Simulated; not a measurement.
# Bilayer P: surface electronic structure, part 3 of 3

Aim: the bands that angle-resolved photoemission would see on bilayer P, and the vacuum level.

DFT, PBEsol, plane-wave PAW, default files, scalar-relativistic.

So far, work function, upper face (eV): step 2 (relaxing the atoms) 4.48; step 3 (layer-resolved bands, DOS and potential) 4.38.

## Step 5: Field of 0.1 V/Å

A field of 0.1 V/Å is put across the sheets, as a gate would, with the atoms held; the dipole correction keeps the images out.

File input.yaml:

```yaml
crystal:
  lattice:
    - [4.3793, 0.0, 0.0]
    - [0.0, 3.3164, 0.0]
    - [0.0, 0.0, 22.37276816]
  atoms:
    - { symbol: P, position: [0.4190247632, 0.5, 0.6568887599] }
    - { symbol: P, position: [0.0809752368, 0.0, 0.6568887599] }
    - { symbol: P, position: [0.9201979677, 0.0, 0.5618936653] }
    - { symbol: P, position: [0.5798020323, 0.5, 0.5618936653] }
    - { symbol: P, position: [0.4201979677, 0.0, 0.4381063347] }
    - { symbol: P, position: [0.0798020323, 0.5, 0.4381063347] }
    - { symbol: P, position: [0.9190247632, 0.5, 0.3431112401] }
    - { symbol: P, position: [0.5809752368, 0.0, 0.3431112401] }
kpoints:
  mp_grid: { grid: [6, 8, 1] }
  band_path:
    path:
      - [0.5, 0.0, 0.0]
      - [0.0, 0.0, 0.0]
      - [0.0, 0.5, 0.0]
      - [0.5, 0.5, 0.0]
      - [0.5, 0.0, 0.0]
    npoints: 12
scf:
  occupations: { method: fermi_dirac, width: 0.02 }
  n_extra_bands: 10
hamiltonian:
  xc: pbesol
  pseudopotentials: { kind: paw }
output:
  forces: true
  write_potential: true
  volumetric_format: []
  fatbands: true
efield:
  axis: 3
  dipole_correction: true
  amplitude: 0.1
```

Run with:

```bash
$ dft run input.yaml --threads 4 --pin off --max-ram 11264MiB --backend cpu --events-out ev --progress --plain --runs-dir out
```

Numbers of over 12 decimals in the logs are rounded to 6 here.

The log of the run:

```text
[...]
Crystal: 8 atoms, lattice volume = 324.931 Å³
Basis set: ecut = 420 eV, 6403 PW (Γ), exchange–correlation on 60×48×300 points (8 copies of the dense FFT grid, shifted against one another)
Bands: 30, of which v1, the nominal top of the filled ones, is band 20 counted from 1 (19 counted from 0)
Symmetry: 4 space group operations
k-points: 20 of 48
[...]
SCF iter   1: F=—  HF=-5920.451162 eV  |F-HF|=—  |Δ(HF+E_count)|=         —  Δρ=2.65e-2  dr2=1.54e0  ethr=3.10e-3  p=0.077 e·Å  D=4.29e-2 V/Å  ΔV_dip=-0.96 eV  dr2_dipole=3.06e-4  V_vac-E_F(+/−)=5.73/4.74 eV  ⟨swp⟩=10.6  Hψ=4303  notcnv=0
[...]
SCF iter   9: F=-5920.026246 eV  HF=-5920.026246 eV  |F-HF|=5.29e-8  |Δ(HF+E_count)|=   6.35e-8  Δρ=2.06e-6  dr2=5.19e-8  ethr=2.50e-10  p=0.074 e·Å  D=4.13e-2 V/Å  ΔV_dip=-0.92 eV  dr2_dipole=2.40e-8  V_vac-E_F(+/−)=4.86/3.84 eV  ⟨swp⟩=20.2  Hψ=5926  notcnv=0
SCF 1 converged in 9 iterations: F = -5920.026246 eV  dr2 = 5.19e-8
[...]
SCF converged after 9 iterations
Free energy (F): -5920.026246 eV
[...]
Internal energy: -5920.024799 eV  (E = F + TS)
E sigma→0 (E₀):  -5920.025523 eV
Entropy (-TS):   -0.001447 eV (-0.181 meV/atom)
Fermi energy:    1.280773 eV
Dipole field:    D = 0.041431 V/Å  (p = 0.074397 e·Å, saw-weighted, corrected)
Work function:   not extracted (applied field tilts the vacuum); planar V_es + V_field profile in the machine report
[...]
--- Forces (eV/Å), atoms counted from 1 ---
  atom   1  P      0.01640109     0.00000000     0.07757102
  atom   2  P     -0.01640109     0.00000000     0.07757102
  atom   3  P      0.00136042     0.00000000     0.06244963
  atom   4  P     -0.00136042     0.00000000     0.06244963
  atom   5  P      0.00602919     0.00000000    -0.06003672
  atom   6  P     -0.00602919     0.00000000    -0.06003672
  atom   7  P      0.01464965     0.00000000    -0.07999791
  atom   8  P     -0.01464965     0.00000000    -0.07999791
  max |Σ_I F_I| component: 2.80e-5 eV/Å
--- Band table (eV; the first three rows and the last of 20) ---
  k-point 0: bands = [... 16 lower, -1.0542, -1.0134, 0.0173, 1.2728, 1.4764, 1.7432, 2.0607, 2.1647, ... 6 higher]
  k-point 1: bands = [... 16 lower, -1.4623, -0.9004, 0.1212, 1.0608, 1.6318, 2.1304, 3.0062, 3.1860, ... 6 higher]
  k-point 2: bands = [... 16 lower, -1.3237, -0.7459, -0.0571, 0.2291, 1.3823, 1.7568, 2.3389, 2.8752, ... 6 higher]
  k-point 19: bands = [... 16 lower, -0.8658, -0.8658, -0.8318, -0.8318, 3.1183, 3.1183, 3.1543, 3.1543, ... 6 higher]
```

It took 17 s on 4 threads of Arm Neoverse V2, shared host; peak memory 0.67 GiB; 67 s of CPU time.

This step gave:

```yaml
free_energy: -5920.0262 eV
energy_at_zero_smearing: -5920.0255 eV
smearing_term_ts: 0.001447 eV
dipole_of_the_cell_along_the_normal: 0.074 e*A
```

Electronic bands along the path, in eV, zero at the Fermi level; # counts the bands kept:

```csv
point,#8,#9,#10,#11,#12,#13,#14,#15
X,-1.73,-1.70,-1.37,-1.37,1.23,1.25,1.33,1.36
halfway,-2.59,-1.38,-1.17,-1.12,0.73,1.12,1.27,1.32
Γ,-2.33,-2.29,-1.26,-0.01,0.20,0.46,0.78,0.88
halfway,-2.60,-2.03,-1.34,-1.05,0.10,0.48,1.06,1.59
Y,-2.93,-2.93,-2.59,-2.59,0.54,0.54,0.64,0.64
halfway,-2.48,-2.48,-1.91,-1.91,1.01,1.01,1.31,1.31
S,-2.15,-2.15,-2.11,-2.11,1.84,1.84,1.87,1.87
halfway,-2.52,-2.50,-1.68,-1.67,1.83,1.84,2.38,2.40
X,-1.73,-1.70,-1.37,-1.37,1.23,1.25,1.33,1.36
```

Of the bands kept, 1 crosses the Fermi level on this path.

## Step 6: Field of 0.2 V/Å

A field of 0.2 V/Å is put across the sheets, as a gate would, with the atoms held; the dipole correction keeps the images out.

input.yaml, as its differences from that of step 5:

```diff
@@ -38,2 +38,2 @@
   dipole_correction: true
-  amplitude: 0.1
+  amplitude: 0.2
```

The log of the run:

```text
[...]
Crystal: 8 atoms, lattice volume = 324.931 Å³
Basis set: ecut = 420 eV, 6403 PW (Γ), exchange–correlation on 60×48×300 points (8 copies of the dense FFT grid, shifted against one another)
Bands: 30, of which v1, the nominal top of the filled ones, is band 20 counted from 1 (19 counted from 0)
Symmetry: 4 space group operations
k-points: 20 of 48
[...]
SCF iter   1: F=—  HF=-5920.462550 eV  |F-HF|=—  |Δ(HF+E_count)|=         —  Δρ=2.65e-2  dr2=1.54e0  ethr=3.10e-3  p=0.154 e·Å  D=8.59e-2 V/Å  ΔV_dip=-1.92 eV  dr2_dipole=1.23e-3  V_vac-E_F(+/−)=6.18/4.21 eV  ⟨swp⟩=10.7  Hψ=4337  notcnv=0
[...]
SCF iter   9: F=-5920.037367 eV  HF=-5920.037367 eV  |F-HF|=4.06e-8  |Δ(HF+E_count)|=   8.06e-8  Δρ=2.22e-6  dr2=5.11e-8  ethr=2.50e-10  p=0.148 e·Å  D=8.26e-2 V/Å  ΔV_dip=-1.85 eV  dr2_dipole=1.87e-8  V_vac-E_F(+/−)=5.34/3.30 eV  ⟨swp⟩=20.5  Hψ=5925  notcnv=0
SCF 1 converged in 9 iterations: F = -5920.037367 eV  dr2 = 5.11e-8
[...]
SCF converged after 9 iterations
Free energy (F): -5920.037367 eV
[...]
Internal energy: -5920.035893 eV  (E = F + TS)
E sigma→0 (E₀):  -5920.036630 eV
Entropy (-TS):   -0.001474 eV (-0.184 meV/atom)
Fermi energy:    1.278778 eV
Dipole field:    D = 0.082718 V/Å  (p = 0.148536 e·Å, saw-weighted, corrected)
Work function:   not extracted (applied field tilts the vacuum); planar V_es + V_field profile in the machine report
[...]
--- Forces (eV/Å), atoms counted from 1 ---
  atom   1  P      0.01736135     0.00000000     0.07720913
  atom   2  P     -0.01736135     0.00000000     0.07720913
  atom   3  P     -0.00057919     0.00000000     0.06273856
  atom   4  P      0.00057919     0.00000000     0.06273856
  atom   5  P      0.00893167     0.00000000    -0.05803809
  atom   6  P     -0.00893167     0.00000000    -0.05803809
  atom   7  P      0.01406604     0.00000000    -0.08192057
  atom   8  P     -0.01406604     0.00000000    -0.08192057
  max |Σ_I F_I| component: 2.19e-5 eV/Å
--- Band table (eV; the first three rows and the last of 20) ---
  k-point 0: bands = [... 16 lower, -1.0528, -1.0134, 0.0155, 1.2724, 1.4726, 1.7405, 2.0613, 2.1650, ... 6 higher]
  k-point 1: bands = [... 16 lower, -1.4647, -0.9004, 0.1192, 1.0606, 1.6279, 2.1310, 3.0030, 3.1828, ... 6 higher]
  k-point 2: bands = [... 16 lower, -1.3261, -0.7457, -0.0610, 0.2309, 1.3802, 1.7551, 2.3372, 2.8754, ... 6 higher]
  k-point 19: bands = [... 16 lower, -0.8836, -0.8836, -0.8162, -0.8162, 3.0992, 3.0992, 3.1708, 3.1708, ... 6 higher]
```

The job ended after 18 s (4 threads; peak memory 0.67 GiB).

This step gave:

```yaml
free_energy: -5920.0374 eV
energy_at_zero_smearing: -5920.0366 eV
smearing_term_ts: 0.001474 eV
fermi_energy: 1.279 eV
dipole_of_the_cell_along_the_normal: 0.148 e*A
```

The electronic bands at the labelled points (eV, zero at the Fermi level; # counts the bands kept):

```csv
point,#8,#9,#10,#11,#12,#13,#14,#15
X,-1.74,-1.69,-1.37,-1.37,1.21,1.25,1.32,1.38
halfway,-2.58,-1.38,-1.18,-1.11,0.73,1.12,1.27,1.33
Γ,-2.33,-2.29,-1.26,-0.01,0.19,0.46,0.78,0.89
halfway,-2.60,-2.02,-1.34,-1.05,0.10,0.48,1.06,1.60
Y,-2.93,-2.93,-2.58,-2.58,0.53,0.53,0.65,0.65
halfway,-2.48,-2.48,-1.91,-1.91,1.00,1.00,1.31,1.31
S,-2.16,-2.16,-2.10,-2.10,1.82,1.82,1.89,1.89
halfway,-2.52,-2.50,-1.68,-1.66,1.83,1.84,2.37,2.41
X,-1.74,-1.69,-1.37,-1.37,1.21,1.25,1.32,1.38
```

Of the bands kept, 1 crosses the Fermi level on this path.

## Step 7: Field of 0.3 V/Å

A field of 0.3 V/Å is put across the sheets, as a gate would, with the atoms held; the dipole correction keeps the images out.

input.yaml, as its differences from that of step 6:

```diff
@@ -38,2 +38,2 @@
   dipole_correction: true
-  amplitude: 0.2
+  amplitude: 0.3
```

The log of the run:

```text
[...]
Crystal: 8 atoms, lattice volume = 324.931 Å³
Basis set: ecut = 420 eV, 6403 PW (Γ), exchange–correlation on 60×48×300 points (8 copies of the dense FFT grid, shifted against one another)
Bands: 30, of which v1, the nominal top of the filled ones, is band 20 counted from 1 (19 counted from 0)
Symmetry: 4 space group operations
k-points: 20 of 48
[...]
SCF iter   1: F=—  HF=-5920.481142 eV  |F-HF|=—  |Δ(HF+E_count)|=         —  Δρ=2.65e-2  dr2=1.54e0  ethr=3.10e-3  p=0.231 e·Å  D=1.29e-1 V/Å  ΔV_dip=-2.88 eV  dr2_dipole=2.78e-3  V_vac-E_F(+/−)=6.64/3.69 eV  ⟨swp⟩=10.5  Hψ=4290  notcnv=0
[...]
SCF iter   9: F=-5920.055909 eV  HF=-5920.055909 eV  |F-HF|=1.33e-8  |Δ(HF+E_count)|=   1.12e-7  Δρ=2.01e-6  dr2=3.27e-8  ethr=2.50e-10  p=0.223 e·Å  D=1.24e-1 V/Å  ΔV_dip=-2.77 eV  dr2_dipole=9.24e-9  V_vac-E_F(+/−)=5.82/2.76 eV  ⟨swp⟩=18.7  Hψ=6020  notcnv=0
SCF 1 converged in 9 iterations: F = -5920.055909 eV  dr2 = 3.27e-8
[...]
WARN: The input density's exchange-correlation potential varies sharply where the density is thin. Do not read a vacuum level from v_tot or v_xc, or from such a field of the output density. On a cell that repeats whose density bears no net charge and no dipole along the vacuum's axis use v_es (v_loc + v_h of the components); under efield.dipole_correction with no amplitude use v_es + v_field, which holds any external [...]
SCF converged after 9 iterations
Free energy (F): -5920.055909 eV
[...]
Internal energy: -5920.054393 eV  (E = F + TS)
E sigma→0 (E₀):  -5920.055151 eV
Entropy (-TS):   -0.001515 eV (-0.189 meV/atom)
Fermi energy:    1.275400 eV
Dipole field:    D = 0.124028 V/Å  (p = 0.222715 e·Å, saw-weighted, corrected)
Work function:   not extracted (applied field tilts the vacuum); planar V_es + V_field profile in the machine report
[...]
--- Forces (eV/Å), atoms counted from 1 ---
  atom   1  P      0.01826427     0.00000000     0.07744333
  atom   2  P     -0.01826427     0.00000000     0.07744333
  atom   3  P     -0.00240217     0.00000000     0.06240121
  atom   4  P      0.00240217     0.00000000     0.06240121
  atom   5  P      0.01232058     0.00000000    -0.05559453
  atom   6  P     -0.01232058     0.00000000    -0.05559453
  atom   7  P      0.01378859     0.00000000    -0.08425285
  atom   8  P     -0.01378859     0.00000000    -0.08425285
  max |Σ_I F_I| component: 5.67e-6 eV/Å
--- Band table (eV; the first three rows and the last of 20) ---
  k-point 0: bands = [... 16 lower, -1.0507, -1.0135, 0.0124, 1.2715, 1.4662, 1.7360, 2.0622, 2.1652, ... 6 higher]
  k-point 1: bands = [... 16 lower, -1.4687, -0.9005, 0.1158, 1.0601, 1.6213, 2.1318, 2.9976, 3.1777, ... 6 higher]
  k-point 2: bands = [... 16 lower, -1.3301, -0.7456, -0.0674, 0.2335, 1.3765, 1.7521, 2.3342, 2.8755, ... 6 higher]
  k-point 19: bands = [... 16 lower, -0.9021, -0.9021, -0.8016, -0.8016, 3.0794, 3.0794, 3.1862, 3.1862, ... 6 higher]
```

Run time: 18 s. Hardware: 4 threads; peak memory 0.67 GiB.

Numbers from this step:

```
free energy                         : -5920.0559 eV
energy at zero smearing             : -5920.0552 eV
smearing term TS                    : 0.001515 eV
Fermi energy                        : 1.275 eV
dipole of the cell along the normal : 0.223 e*A
```

Electronic bands along the path, in eV, zero at the Fermi level; # counts the bands kept:

```csv
point,#8,#9,#10,#11,#12,#13,#14,#15
X,-1.75,-1.68,-1.37,-1.37,1.20,1.26,1.32,1.40
halfway,-2.58,-1.37,-1.19,-1.09,0.73,1.12,1.26,1.34
Γ,-2.33,-2.29,-1.26,0.00,0.19,0.46,0.79,0.89
halfway,-2.60,-2.02,-1.34,-1.04,0.10,0.48,1.06,1.60
Y,-2.93,-2.93,-2.58,-2.58,0.53,0.53,0.65,0.65
halfway,-2.48,-2.48,-1.90,-1.90,1.00,1.00,1.32,1.32
S,-2.18,-2.18,-2.08,-2.08,1.80,1.80,1.91,1.91
halfway,-2.53,-2.49,-1.69,-1.65,1.82,1.84,2.36,2.42
X,-1.75,-1.68,-1.37,-1.37,1.20,1.26,1.32,1.40
```

Of the bands kept, 1 crosses the Fermi level on this path.

## Step 8: Field of 0.4 V/Å

A field of 0.4 V/Å is put across the sheets, as a gate would, with the atoms held; the dipole correction keeps the images out.

input.yaml, as its differences from that of step 7:

```diff
@@ -38,2 +38,2 @@
   dipole_correction: true
-  amplitude: 0.3
+  amplitude: 0.4
```

The log of the run:

```text
[...]
Crystal: 8 atoms, lattice volume = 324.931 Å³
Basis set: ecut = 420 eV, 6403 PW (Γ), exchange–correlation on 60×48×300 points (8 copies of the dense FFT grid, shifted against one another)
Bands: 30, of which v1, the nominal top of the filled ones, is band 20 counted from 1 (19 counted from 0)
Symmetry: 4 space group operations
k-points: 20 of 48
[...]
SCF iter   1: F=—  HF=-5920.508323 eV  |F-HF|=—  |Δ(HF+E_count)|=         —  Δρ=2.66e-2  dr2=1.55e0  ethr=3.10e-3  p=0.313 e·Å  D=1.74e-1 V/Å  ΔV_dip=-3.90 eV  dr2_dipole=6.03e-3  V_vac-E_F(+/−)=7.10/3.21 eV  ⟨swp⟩=10.6  Hψ=4316  notcnv=0
[...]
SCF iter   9: F=-5920.081881 eV  HF=-5920.081881 eV  |F-HF|=1.22e-8  |Δ(HF+E_count)|=   7.40e-8  Δρ=2.41e-6  dr2=3.02e-8  ethr=2.50e-10  p=0.297 e·Å  D=1.65e-1 V/Å  ΔV_dip=-3.70 eV  dr2_dipole=5.57e-10  V_vac-E_F(+/−)=6.31/2.22 eV  ⟨swp⟩=18.4  Hψ=5889  notcnv=0
SCF 1 converged in 9 iterations: F = -5920.081881 eV  dr2 = 3.02e-8
[...]
SCF converged after 9 iterations
Free energy (F): -5920.081881 eV
[...]
Internal energy: -5920.080318 eV  (E = F + TS)
E sigma→0 (E₀):  -5920.081099 eV
Entropy (-TS):   -0.001563 eV (-0.195 meV/atom)
Fermi energy:    1.270749 eV
Dipole field:    D = 0.165371 V/Å  (p = 0.296953 e·Å, saw-weighted, corrected)
Work function:   not extracted (applied field tilts the vacuum); planar V_es + V_field profile in the machine report
[...]
--- Forces (eV/Å), atoms counted from 1 ---
  atom   1  P      0.01903940     0.00000000     0.07831265
  atom   2  P     -0.01903940     0.00000000     0.07831265
  atom   3  P     -0.00419494     0.00000000     0.06143242
  atom   4  P      0.00419494     0.00000000     0.06143242
  atom   5  P      0.01623130     0.00000000    -0.05276299
  atom   6  P     -0.01623130     0.00000000    -0.05276299
  atom   7  P      0.01387997     0.00000000    -0.08697168
  atom   8  P     -0.01387997     0.00000000    -0.08697168
  max |Σ_I F_I| component: 2.08e-5 eV/Å
--- Band table (eV; the first three rows and the last of 20) ---
  k-point 0: bands = [... 16 lower, -1.0482, -1.0137, 0.0081, 1.2702, 1.4574, 1.7300, 2.0634, 2.1655, ... 6 higher]
  k-point 1: bands = [... 16 lower, -1.4741, -0.9007, 0.1112, 1.0594, 1.6122, 2.1328, 2.9906, 3.1708, ... 6 higher]
  k-point 2: bands = [... 16 lower, -1.3355, -0.7455, -0.0760, 0.2367, 1.3714, 1.7479, 2.3301, 2.8757, ... 6 higher]
  k-point 19: bands = [... 16 lower, -0.9209, -0.9209, -0.7881, -0.7881, 3.0590, 3.0590, 3.2003, 3.2003, ... 6 higher]
```

It took 18 s on 4 threads; peak memory 0.66 GiB.

This step gave:

- free energy: -5920.0819 eV
- energy at zero smearing: -5920.0811 eV
- smearing term TS: 0.001563 eV
- Fermi energy: 1.271 eV
- dipole of the cell along the normal: 0.297 e*A

Electronic bands along the path, in eV, zero at the Fermi level; # counts the bands kept:

```csv
point,#8,#9,#10,#11,#12,#13,#14,#15
X,-1.76,-1.67,-1.36,-1.36,1.19,1.25,1.33,1.42
halfway,-2.57,-1.37,-1.19,-1.08,0.73,1.11,1.26,1.35
Γ,-2.32,-2.28,-1.26,0.00,0.19,0.46,0.79,0.90
halfway,-2.61,-2.02,-1.35,-1.03,0.10,0.48,1.06,1.60
Y,-2.93,-2.93,-2.57,-2.57,0.52,0.52,0.66,0.66
halfway,-2.48,-2.48,-1.90,-1.90,1.00,1.00,1.32,1.32
S,-2.19,-2.19,-2.06,-2.06,1.79,1.79,1.93,1.93
halfway,-2.53,-2.48,-1.69,-1.64,1.82,1.85,2.35,2.43
X,-1.76,-1.67,-1.36,-1.36,1.19,1.25,1.33,1.42
```

Of the bands kept, 1 crosses the Fermi level on this path.

## Step 9: Results

```yaml
work_function: 4.38 eV
```

What this shows: The Fermi level of bilayer P lies 4.38 eV below the vacuum. At 21.2 eV the valence spectrum has its highest listed peaks within 10.8 eV at 1.9 eV (P 3p), 2.5 eV (P 3p), 4.1 eV (P 3p), 4.8 eV (P 3p) and 5.8 eV (P 3p). At 1486.7 eV the valence spectrum has its highest listed peaks within 17.4 eV at 4.2 eV (P 3p), 9.8 eV (P 3s), 10.3 eV (P 3s), 13.1 eV (P 3s) and 13.8 eV (P 3s). The shell named is the one with most of the intensity, cross sections included, not always the one with most states there. In the main run, from 1486.7 eV towards hard X-rays the P 3s share grows by 24 points, as its cross section falls more slowly with photon energy than those of the shells it gains on. The in-plane lattice is the parent's, not this functional's own. Small or evenly spaced maxima in the DOS and spectra can be ripples of the k-mesh.

[Logs are printed without paths, hosts, clocks, repeated set-up lines and the standing remarks that a program may print on its own settings, such as how far it seeks lower states.]

[Hosts, paths, dates, database ids (printed as entryN), source tags and the programs' standing remarks are cut or masked in the printed files.]

[Maps of the electrostatic potential energy from the program leave out the sawtooth potential of an applied field or a dipole correction, so their vacuum need not be flat; work functions include it.]
